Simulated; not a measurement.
# Ga: valence-band photoemission, part 3 of 4

Wanted: projected DOS of Ga, weighted into photoemission and X-ray emission spectra, at several levels of theory.

unnamed code; DFT, PBE, plane-wave PAW, default files, scalar-relativistic (the session's first sound run).

So far. Step 2 (The base run): The DOS rests on a finite mesh, so a small value at the Fermi level is uncertain. At the Fermi level the DOS is 0.67 states/eV a cell, and on the broadened curves Ga 4p holds 81 % of the total there. Step 4 (With r²SCAN): Of the bands kept, 2 cross the Fermi level on this path.

## (5) With PBEsol

This step: DFT, PBEsol, plane-wave PAW, default files, scalar-relativistic (unnamed code).

The run is repeated with PBEsol on the same cell, to see how much the levels hang on the functional.

The input, input.yaml:

```yaml
crystal:
  lattice:
    - [2.2615, -3.8305, 0.0]
    - [2.2615, 3.8305, 0.0]
    - [0.0, 0.0, 4.524]
  atoms:
    - { symbol: Ga, position: [0.3451, 0.6549, 0.419] }
    - { symbol: Ga, position: [0.1549, 0.8451, 0.919] }
    - { symbol: Ga, position: [0.6549, 0.3451, 0.581] }
    - { symbol: Ga, position: [0.8451, 0.1549, 0.081] }
kpoints:
  mp_grid: { grid: [10, 10, 8] }
  band_path:
    path:
      - [[0.0, 0.0, 0.0], [-0.5, 0.5, 0.0], [-0.337141, 0.662859, 0.0]]
      - [[0.337141, 0.337141, 0.0], [0.0, 0.0, 0.0], [0.0, 0.0, 0.5], [0.337141, 0.337141, 0.5]]
      - [[-0.337141, 0.662859, 0.5], [-0.5, 0.5, 0.5], [-0.5, 0.5, 0.0]]
      - [[0.0, 0.0, 0.0], [0.0, 0.5, 0.0], [0.0, 0.5, 0.5]]
    npoints: 10
scf:
  occupations: { method: fermi_dirac, width: 0.05 }
  n_extra_bands: 12
hamiltonian:
  xc: pbesol
  pseudopotentials: { kind: paw }
output:
  forces: true
  stress: true
  dos:
    projected: true
    de: 0.05
    e_range: [-30, 12]
    nscf_kmesh: { grid: [16, 16, 14] }
  fatbands: true
```

On the command line:

```console
$ dft run input.yaml --threads 2 --pin off --max-ram 4096MiB --backend cpu --events-out ev --progress --plain --runs-dir out
```

Numbers of over 12 decimals in the logs are rounded to 6 here.

What it wrote:

```text
[...]
Crystal: 4 atoms, lattice volume = 78.380 Å³
Basis set: ecut = 420 eV, 1517 PW (Γ), exchange–correlation on 60×60×64 points (8 copies of the dense FFT grid, shifted against one another)
Bands: 38, of which v1, the nominal top of the filled ones, is band 26 counted from 1 (25 counted from 0)
Symmetry: 8 space group operations
[...]
k-points: 155 of 800
[...]
SCF iter   1: F=—  HF=-14972.794410 eV  |F-HF|=—  |Δ(HF+E_count)|=         —  Δρ=1.88e-3  dr2=2.75e-3  ethr=1.77e-3  ⟨swp⟩=5.3  Hψ=22806  notcnv=0  defer=160
[...]
SCF iter   8: F=-14972.790495 eV  HF=-14972.790495 eV  |F-HF|=6.26e-10  |Δ(HF+E_count)|=   6.87e-8  Δρ=1.67e-6  dr2=3.17e-9  ethr=1.92e-10  ⟨swp⟩=8.4  Hψ=27228  notcnv=0
SCF 1 converged in 8 iterations: F = -14972.790495 eV  dr2 = 3.17e-9
[...]
SCF converged after 8 iterations
Free energy (F): -14972.790495 eV
[...]
Internal energy: -14972.781878 eV  (E = F + TS)
E sigma→0 (E₀):  -14972.786186 eV
Entropy (-TS):   -0.008617 eV (-2.154 meV/atom)
Fermi energy:    8.850186 eV
[...]
--- Forces (eV/Å), atoms counted from 1 ---
  atom   1  Ga     0.00000000     0.14208982    -0.04038854
  atom   2  Ga    -0.00000000    -0.14208982    -0.04038854
  atom   3  Ga    -0.00000000    -0.14208982     0.04038854
  atom   4  Ga     0.00000000     0.14208982     0.04038854
  max |Σ_I F_I| component: 4.16e-17 eV/Å
--- Stress (GPa, compression-positive) ---
       -1.531580       0.000000       0.000000
        0.000000      -1.223654       0.000000
        0.000000       0.000000      -1.905040
  P = ⅓ Tr σ = -1.5534 GPa (-15.534 kbar)
--- Band table (eV; the first three rows and the last of 155) ---
  k-point 0: bands = [... 22 lower, 5.1912, 7.1253, 7.2094, 8.1120, 9.7892, 9.8103, 9.9208, 13.9347, ... 8 higher]
  k-point 1: bands = [... 22 lower, 6.4722, 7.2291, 7.3272, 8.1923, 9.6001, 9.9539, 10.2421, 13.0550, ... 8 higher]
  k-point 2: bands = [... 22 lower, 7.5392, 7.6740, 7.7827, 8.4129, 9.5772, 9.9516, 10.6154, 12.4208, ... 8 higher]
  k-point 154: bands = [... 22 lower, 3.4787, 3.4787, 7.6336, 7.6336, 7.9457, 7.9457, 15.5273, 15.5273, ... 8 higher]
```

Run time: 39 s. Hardware: 2 threads of Arm Neoverse V2, shared host; peak memory 0.92 GiB.

Numbers from this step:

| Quantity | Value |
| --- | --- |
| free energy | -14972.7905 eV |
| energy at zero smearing | -14972.7862 eV |
| smearing term TS | 0.008617 eV |
| Fermi energy | 8.850 eV |
| pressure | -1.553 GPa |
| share of occupied states in no projected shell | 0.0013 of the occupied states in the window |
| DOS at the Fermi level | 0.672 states/eV/cell |

Electronic bands along the path, in eV, zero at the Fermi level; # counts the bands kept:

```csv
point,#3,#4,#5,#6,#7,#8,#9,#10
Γ,-3.69,-1.75,-1.67,-0.77,0.91,0.93,1.04,5.05
halfway,-4.18,-2.66,-2.32,-2.01,1.83,2.85,3.31,3.89
Y,-4.20,-3.25,-1.70,-1.48,1.08,1.20,3.31,3.76
halfway,-5.86,-1.57,-1.52,-1.32,1.40,1.46,1.65,2.35
C0,-6.56,-1.04,-1.01,-0.23,-0.10,0.99,2.00,2.75
jump to Σ0,-6.56,-1.04,-1.01,-0.23,-0.10,0.99,2.00,2.75
halfway,-4.77,-2.80,-1.58,-0.23,0.87,2.22,2.80,3.74
Γ,-3.69,-1.75,-1.67,-0.77,0.91,0.93,1.04,5.05
halfway,-1.34,-1.21,-1.10,-0.47,0.70,1.07,1.74,3.54
Z,-0.18,-0.18,0.04,0.04,0.05,0.05,2.09,2.09
halfway,-4.19,-4.19,-1.77,-1.77,2.49,2.49,3.44,3.44
A0,-6.04,-6.04,-3.62,-3.62,4.08,4.08,5.08,5.08
jump to E0,-6.04,-6.04,-3.62,-3.62,4.08,4.08,5.08,5.08
halfway,-5.43,-5.43,-3.02,-3.02,1.40,1.40,6.42,6.42
T,-5.40,-5.40,-1.25,-1.25,-0.93,-0.93,6.65,6.65
halfway,-4.73,-4.38,-2.74,-1.10,0.81,1.09,2.76,4.43
Y,-4.20,-3.25,-1.70,-1.48,1.08,1.20,3.31,3.76
jump to Γ,-3.69,-1.75,-1.67,-0.77,0.91,0.93,1.04,5.05
halfway,-3.77,-3.40,-1.66,-1.06,1.94,2.32,2.66,3.24
S,-3.46,-3.46,-1.30,-1.30,0.74,0.74,4.08,4.08
halfway,-4.56,-4.56,-1.98,-1.98,1.89,1.89,3.70,3.70
R,-6.21,-6.21,-1.54,-1.54,0.49,0.49,7.11,7.11
```

Of the projections kept (Ga s, Ga p, not projected), the largest for each band there; the rest of the weight can lie on other orbitals:

```csv
point,#3,#4,#5,#6,#7,#8,#9,#10
Γ,Ga p 0.69,Ga s 0.77,Ga p 0.99,Ga p 0.98,Ga p 0.95,Ga p 0.49,Ga p 0.97,Ga p 0.69
Y,Ga s 0.94,Ga p 1.00,Ga s 0.55,Ga p 0.92,Ga p 0.90,Ga p 0.90,Ga p 0.68,Ga p 0.98
C0,Ga p 0.57,Ga p 0.63,Ga p 0.99,Ga p 0.78,Ga s 0.53,Ga p 0.53,Ga p 0.92,Ga p 0.67
Σ0,Ga p 0.57,Ga p 0.63,Ga p 0.99,Ga p 0.78,Ga s 0.53,Ga p 0.53,Ga p 0.92,Ga p 0.67
Γ,Ga p 0.69,Ga s 0.77,Ga p 0.99,Ga p 0.98,Ga p 0.95,Ga p 0.49,Ga p 0.97,Ga p 0.69
Z,Ga s 0.80,Ga s 0.80,Ga p 0.92,Ga p 0.92,Ga p 0.98,Ga p 0.98,Ga p 0.82,Ga p 0.82
```

The DOS has structure finer than the step of the table below, so its rows give means over 1 eV, whole bins alone (the curve runs from -16.6 to 8.07 eV). Peaks (eV: height): total -15.0: 84.0, -14.6: 72.7; Ga 4p -1.2: 1.88, 3.8: 1.55, 5.0: 1.63, 6.3: 1.59; Ga 4s -7.1: 0.644, -5.5: 0.627, -3.2: 0.483, 1.1: 0.787; Ga 3d -15.0: 83.5, -14.6: 72.6.

DOS against E, zero at the Fermi level; means over each step; values in states/eV/cell:

```csv
E (eV),total,Ga 4p,Ga 4s,Ga 3d
-16,0,0,0,0
-15,39.4,0.107,0.0594,39.2
-14,0.622,8.5e-4,2.4e-4,0.621
-13,0,0,0,0
-12,0,0,0,0
-11,0.134,0.0270,0.105,2.0e-4
-10,0.560,0.209,0.344,0.00272
-9,0.843,0.374,0.456,0.00758
-8,0.873,0.400,0.459,0.00968
-7,1.08,0.482,0.579,0.0129
-6,1.04,0.502,0.519,0.0106
-5,1.24,0.618,0.603,0.0118
-4,0.977,0.526,0.438,0.00903
-3,1.36,0.946,0.398,0.0102
-2,1.58,1.28,0.276,0.0109
-1,1.82,1.58,0.220,0.0125
0,0.863,0.696,0.148,0.00643
1,1.87,1.21,0.590,0.0120
2,1.63,1.12,0.431,0.00913
3,1.87,1.34,0.408,0.00922
4,1.96,1.44,0.337,0.00810
5,2.10,1.55,0.316,0.00718
6,2.04,1.44,0.274,0.00519
7,1.97,1.32,0.232,0.00374
```

Side by side:

```csv
quantity,this run,base run,difference
DOS at the Fermi level (states/eV/cell),0.672,0.6659,0.00610
```

## (6) Another set of PAW files

This step: DFT, PBE, plane-wave PAW, JTH files, scalar-relativistic (unnamed code).

Other PAW files test how much hangs on the potentials.

Changes to input.yaml since step 5:

```diff
@@ -23,4 +23,4 @@
 hamiltonian:
-  xc: pbesol
-  pseudopotentials: { kind: paw }
+  xc: pbe
+  pseudopotentials: { kind: paw, source: jth }
 output:
```

What it wrote:

```text
Warning: <dir> the checks of this Ga dataset prove no rule for summing its radial tables, as where they were carried onto another mesh than they were made on, and Gregory's rule is taken, under which a leading mesh point left out moves its sums only by what lay on the interval it spanned. That does not make them correct, and they differ from Quantum ESPRESSO's on this file; a re-export a fraction of a mesh step off can move them. hamiltonian.pseudopotentials.radial_quadrature: simpson_from_first_knot sums it by `pw.x`'s rule; on a PAW file no value gives `pw.x`'s numbers. What more to know: hamiltonian.pseudopotentials.radial_quadrature, in the input reference
scf.n_extra_bands = 12 over 26 filled bands (N_el = 52.0): the run solves 38 bands
Engine: dft, aarch64-unknown-linux-gnu
Pseudopotentials: kind: paw
Pseudopotential: Ga, paw, valence charge 13, recommended cutoff 3600 eV (normal), Ga.paw
Functional definition: PBE
  parameter kappa = 0.804
  parameter beta = 0.066725
  exchange = pbe_x(kappa = kappa, mu = beta*pi^2/3)
  correlation = pbe_c(beta = beta)
name one with --spill-dir DIR, on a local disk that has 1.22 GiB free on top of a fifth of its size, which is kept free (a 1 TiB disk: 206.02 GiB free)
with nothing else changed it takes a maximum of at least 4.28 GiB, with nothing to spare, and 4.70 GiB leaves up to a tenth: --max-ram 4.70GiB where that set the maximum, else more of the term that did, and with no share typed, where 4.70 GiB is over 0.88 of the host's memory or its container's limit, a share of 0.88 or more that holds the maximum too (--max-ram-frac F), where one does; The budget is ten elevenths of [...]
```

Run time: 11 s. Hardware: 2 threads; peak memory 0.58 GiB.

The program refused the input before any cycle.

## (7) Another volume

This step: DFT, PBE, plane-wave PAW, default files, scalar-relativistic (unnamed code).

A changed volume shows how band widths and levels follow the bond length.

The cell differs from the one that the last finished run ended in (a 4.448 → 4.388 Å, b 4.448 → 4.388 Å, c 4.524 → 4.463 Å).

Changes to input.yaml since step 6:

```diff
@@ -2,5 +2,5 @@
   lattice:
-    - [2.2615, -3.8305, 0.0]
-    - [2.2615, 3.8305, 0.0]
-    - [0.0, 0.0, 4.524]
+    - [2.2309354424, -3.7787301403, 0.0]
+    - [2.2309354424, 3.7787301403, 0.0]
+    - [0.0, 0.0, 4.4628573697]
   atoms:
@@ -24,3 +24,3 @@
   xc: pbe
-  pseudopotentials: { kind: paw, source: jth }
+  pseudopotentials: { kind: paw }
 output:
```

What it wrote:

```text
[...]
Crystal: 4 atoms, lattice volume = 75.245 Å³
Basis set: ecut = 420 eV, 1509 PW (Γ), exchange–correlation on 60×60×60 points (8 copies of the dense FFT grid, shifted against one another)
Bands: 38, of which v1, the nominal top of the filled ones, is band 26 counted from 1 (25 counted from 0)
Symmetry: 8 space group operations
[...]
k-points: 155 of 800
[...]
SCF iter   1: F=—  HF=-15131.999730 eV  |F-HF|=—  |Δ(HF+E_count)|=         —  Δρ=1.55e-3  dr2=1.85e-3  ethr=1.77e-3  ⟨swp⟩=5.4  Hψ=23195  notcnv=0  defer=130
[...]
SCF iter   7: F=-15131.997370 eV  HF=-15131.997370 eV  |F-HF|=7.42e-8  |Δ(HF+E_count)|=   1.20e-7  Δρ=1.30e-5  dr2=6.71e-8  ethr=1.92e-10  ⟨swp⟩=9.2  Hψ=31830  notcnv=0
SCF 1 converged in 7 iterations: F = -15131.997370 eV  dr2 = 6.71e-8
[...]
SCF converged after 7 iterations
Free energy (F): -15131.997370 eV
[...]
Internal energy: -15131.988944 eV  (E = F + TS)
E sigma→0 (E₀):  -15131.993157 eV
Entropy (-TS):   -0.008426 eV (-2.107 meV/atom)
Fermi energy:    9.548721 eV
[...]
--- Forces (eV/Å), atoms counted from 1 ---
  atom   1  Ga    -0.00000000     0.11075189    -0.04469557
  atom   2  Ga    -0.00000000    -0.11075189    -0.04469557
  atom   3  Ga    -0.00000000    -0.11075189     0.04469557
  atom   4  Ga    -0.00000000     0.11075189     0.04469557
  max |Σ_I F_I| component: 1.11e-16 eV/Å
--- Stress (GPa, compression-positive) ---
        4.327189       0.000000       0.000000
        0.000000       5.146704       0.000000
        0.000000       0.000000       4.169373
  P = ⅓ Tr σ = 4.5478 GPa (45.478 kbar)
--- Band table (eV; the first three rows and the last of 155) ---
  k-point 0: bands = [... 22 lower, 5.7986, 7.8108, 7.9247, 8.7529, 10.4831, 10.6065, 10.6101, 14.8572, ... 8 higher]
  k-point 1: bands = [... 22 lower, 7.1745, 7.9330, 8.0318, 8.8366, 10.3473, 10.6456, 11.0000, 13.9322, ... 8 higher]
  k-point 2: bands = [... 22 lower, 8.2925, 8.3529, 8.5366, 9.0669, 10.3630, 10.6474, 11.3951, 13.2257, ... 8 higher]
  k-point 154: bands = [... 22 lower, 4.0555, 4.0555, 8.2485, 8.2485, 8.6460, 8.6460, 16.4991, 16.4991, ... 8 higher]
```

It took 39 s on 2 threads; peak memory 0.89 GiB; 78 s of CPU time.

This step gave:

| Property | Result |
| --- | --- |
| free energy | -15131.9974 eV |
| energy at zero smearing | -15131.9932 eV |
| smearing term TS | 0.008426 eV |
| Fermi energy | 9.549 eV |
| pressure | 4.548 GPa |
| share of occupied states in no projected shell | 0.0014 of the occupied states in the window |
| DOS at the Fermi level | 0.6372 states/eV/cell |

Electronic bands along the path, in eV, zero at the Fermi level; # counts the bands kept:

```csv
point,#3,#4,#5,#6,#7,#8,#9,#10
Γ,-3.78,-1.77,-1.65,-0.82,0.91,1.03,1.03,5.28
halfway,-4.16,-2.79,-2.44,-1.97,1.87,2.91,3.38,4.10
Y,-4.17,-3.41,-1.66,-1.56,1.08,1.20,3.49,3.85
halfway,-5.97,-1.59,-1.48,-1.40,1.40,1.47,1.76,2.44
C0,-6.71,-1.08,-1.04,-0.23,0.01,1.06,2.02,2.85
jump to Σ0,-6.71,-1.08,-1.04,-0.23,0.01,1.06,2.02,2.85
halfway,-4.82,-2.87,-1.67,-0.27,1.04,2.30,2.83,3.87
Γ,-3.78,-1.77,-1.65,-0.82,0.91,1.03,1.03,5.28
halfway,-1.29,-1.23,-1.04,-0.51,0.79,1.07,1.82,3.65
Z,-0.03,-0.03,0.01,0.01,0.05,0.05,2.16,2.16
halfway,-4.25,-4.25,-1.86,-1.86,2.60,2.60,3.57,3.57
A0,-6.16,-6.16,-3.79,-3.79,4.21,4.21,5.25,5.25
jump to E0,-6.16,-6.16,-3.79,-3.79,4.21,4.21,5.25,5.25
halfway,-5.54,-5.54,-3.15,-3.15,1.45,1.45,6.65,6.65
T,-5.52,-5.52,-1.33,-1.33,-0.93,-0.93,6.92,6.92
halfway,-4.85,-4.39,-2.88,-1.16,0.85,1.08,2.96,4.55
Y,-4.17,-3.41,-1.66,-1.56,1.08,1.20,3.49,3.85
jump to Γ,-3.78,-1.77,-1.65,-0.82,0.91,1.03,1.03,5.28
halfway,-3.78,-3.46,-1.74,-1.14,2.06,2.48,2.75,3.32
S,-3.49,-3.49,-1.38,-1.38,0.78,0.78,4.25,4.25
halfway,-4.63,-4.63,-2.07,-2.07,1.98,1.98,3.83,3.83
R,-6.38,-6.38,-1.62,-1.62,0.55,0.55,7.36,7.36
```

Of the projections kept (Ga s, Ga p, not projected), the largest for each band there; the rest of the weight can lie on other orbitals:

```csv
point,#3,#4,#5,#6,#7,#8,#9,#10
Γ,Ga p 0.71,Ga p 0.98,Ga s 0.76,Ga p 0.98,Ga p 0.94,Ga p 0.48,Ga p 0.97,Ga p 0.68
Y,Ga s 0.94,Ga p 0.99,Ga s 0.52,Ga p 0.92,Ga p 0.90,Ga p 0.90,Ga p 0.67,Ga p 0.98
C0,Ga p 0.59,Ga p 0.99,Ga p 0.73,Ga p 0.78,Ga s 0.62,Ga p 0.52,Ga p 0.92,Ga p 0.65
Σ0,Ga p 0.59,Ga p 0.99,Ga p 0.73,Ga p 0.78,Ga s 0.62,Ga p 0.52,Ga p 0.92,Ga p 0.65
Γ,Ga p 0.71,Ga p 0.98,Ga s 0.76,Ga p 0.98,Ga p 0.94,Ga p 0.48,Ga p 0.97,Ga p 0.68
Z,Ga p 0.53,Ga p 0.53,Ga p 0.98,Ga p 0.98,Ga p 0.60,Ga p 0.60,Ga p 0.78,Ga p 0.78
```

The two runs compared:

```csv
quantity,this run,base run,difference
DOS at the Fermi level (states/eV/cell),0.6372,0.6659,-0.0287
```

Of the bands kept, 4 cross the Fermi level on this path.

## (8) Other settings: scf.convergence.dr2_threshold = 1e-11

This step: DFT, PBE, plane-wave PAW, default files, scalar-relativistic; changed: scf.convergence.dr2_threshold = 1e-11 (unnamed code).

Some settings are changed to see whether the read-outs move.

The input, input.yaml:

```yaml
crystal:
  lattice:
    - [2.2615, -3.8305, 0.0]
    - [2.2615, 3.8305, 0.0]
    - [0.0, 0.0, 4.524]
  atoms:
    - { symbol: Ga, position: [0.3451, 0.6549, 0.419] }
    - { symbol: Ga, position: [0.1549, 0.8451, 0.919] }
    - { symbol: Ga, position: [0.6549, 0.3451, 0.581] }
    - { symbol: Ga, position: [0.8451, 0.1549, 0.081] }
kpoints:
  mp_grid: { grid: [10, 10, 8] }
scf:
  occupations: { method: fermi_dirac, width: 0.05 }
  n_extra_bands: 12
  convergence: { dr2_threshold: 1.0e-11 }
hamiltonian:
  xc: pbe
  pseudopotentials: { kind: paw }
output:
  forces: true
  stress: true
  dos:
    projected: true
    de: 0.05
    e_range: [-30, 12]
    nscf_kmesh: { grid: [16, 16, 14] }
```

What it wrote:

```text
[...]
Crystal: 4 atoms, lattice volume = 78.380 Å³
Basis set: ecut = 420 eV, 1517 PW (Γ), exchange–correlation on 60×60×64 points (8 copies of the dense FFT grid, shifted against one another)
Bands: 38, of which v1, the nominal top of the filled ones, is band 26 counted from 1 (25 counted from 0)
Symmetry: 8 space group operations
[...]
k-points: 155 of 800
[...]
SCF iter   1: F=—  HF=-15132.061488 eV  |F-HF|=—  |Δ(HF+E_count)|=         —  Δρ=1.48e-3  dr2=1.69e-3  ethr=1.77e-3  ⟨swp⟩=5.3  Hψ=22835  notcnv=0  defer=158
[...]
SCF iter  10: F=-15132.059352 eV  HF=-15132.059352 eV  |F-HF|=9.09e-12  |Δ(HF+E_count)|=  8.64e-10  Δρ=8.89e-8  dr2=5.42e-12  ethr=1.00e-12  ⟨swp⟩=8.5  Hψ=36685  notcnv=0
SCF 1 converged in 10 iterations: F = -15132.059352 eV  dr2 = 5.42e-12
[...]
SCF converged after 10 iterations
Free energy (F): -15132.059352 eV
[...]
Internal energy: -15132.050811 eV  (E = F + TS)
E sigma→0 (E₀):  -15132.055082 eV
Entropy (-TS):   -0.008541 eV (-2.135 meV/atom)
Fermi energy:    9.017586 eV
[...]
--- Forces (eV/Å), atoms counted from 1 ---
  atom   1  Ga     0.00000000     0.12265855    -0.03653886
  atom   2  Ga    -0.00000000    -0.12265855    -0.03653886
  atom   3  Ga    -0.00000000    -0.12265855     0.03653886
  atom   4  Ga     0.00000000     0.12265855     0.03653886
  max |Σ_I F_I| component: 2.78e-17 eV/Å
--- Stress (GPa, compression-positive) ---
        1.890995       0.000000       0.000000
        0.000000       2.248571       0.000000
        0.000000       0.000000       1.526265
  P = ⅓ Tr σ = 1.8886 GPa (18.886 kbar)
--- Band table (eV; the first three rows and the last of 155) ---
  k-point 0: bands = [... 22 lower, 5.3542, 7.2911, 7.3703, 8.2721, 9.9605, 9.9892, 10.0968, 14.1085, ... 8 higher]
  k-point 1: bands = [... 22 lower, 6.6301, 7.3949, 7.4880, 8.3517, 9.7730, 10.1286, 10.4158, 13.2318, ... 8 higher]
  k-point 2: bands = [... 22 lower, 7.7052, 7.8346, 7.9387, 8.5699, 9.7482, 10.1214, 10.7771, 12.6070, ... 8 higher]
  k-point 154: bands = [... 22 lower, 3.6458, 3.6458, 7.8001, 7.8001, 8.1230, 8.1230, 15.6986, 15.6986, ... 8 higher]
```

Run time: 37 s. Hardware: 2 threads; peak memory 0.92 GiB.

This step gave:

```
free energy                                    : -15132.0594 eV
energy at zero smearing                        : -15132.0551 eV
smearing term TS                               : 0.008541 eV
Fermi energy                                   : 9.018 eV
pressure                                       : 1.889 GPa
share of occupied states in no projected shell : 0.0013 of the occupied states in the window
DOS at the Fermi level                         : 0.6659 states/eV/cell
```

Simulated valence spectra by photon energy, shown to 13 eV, since a deeper line would dwarf them at some energies; the 100 % can be that line's tail at the edge; this run's widths, added to any smearing of the DOS itself: Gaussian 0.2 eV, Lorentzian 0.2 eV plus 0.03 an eV of depth. Table of intensity by binding energy, zero at the Fermi level; values in % of the maximum within 13 eV:

```csv
binding energy (eV),21.2 eV,100 eV,400 eV,1486.7 eV,5414.7 eV
-1,2.26,1.59,1.68,2.37,2.93
0,25.4,2.84,3.76,10.6,22.0
1,91.7,5.64,8.86,31.2,66.7
2,74.2,5.76,8.52,29.7,68.7
3,57.4,6.41,8.84,31.0,80.9
4,33.3,6.49,8.21,27.0,76.0
5,37.1,8.09,10.2,34.1,98.7
6,31.9,8.64,10.5,32.1,90.3
7,29.7,10.2,12.0,34.2,94.8
8,24.5,11.2,12.6,30.6,77.8
9,21.7,13.7,15.0,31.8,74.4
10,12.8,17.5,18.4,30.3,57.4
11,3.14,25.3,25.6,29.6,28.1
12,-,45.0,45.0,45.7,22.0
```

Spectra as before, but with a recipe of its own (widths, and in some runs the light), which changes peak heights and what is resolved: Gaussian 0.2 eV, Lorentzian 0.2 eV plus 0.03 times the binding energy, unpolarised light, analyser at 60°, Fermi edge at 77 K; some photon energies differ too.

The free energy moves by 0.0 meV an atom against the base run, the DOS at the Fermi level from 0.67 to 0.67 states/eV.

(Continued in part 4 of 4.)

[Logs are printed without paths, hosts, clocks, repeated set-up lines and the standing remarks that a program may print on its own settings, such as how far it seeks lower states.]

[Hosts, paths, dates, database ids (printed as entryN), source tags and the programs' standing remarks are cut or masked in the printed files.]

[Maps of the electrostatic potential energy from the unnamed code leave out the sawtooth potential of an applied field or a dipole correction, so their vacuum need not be flat; work functions include it.]

[Peak lists hold at most the 14 tallest peaks of each spectrum; further lines can be left out.]
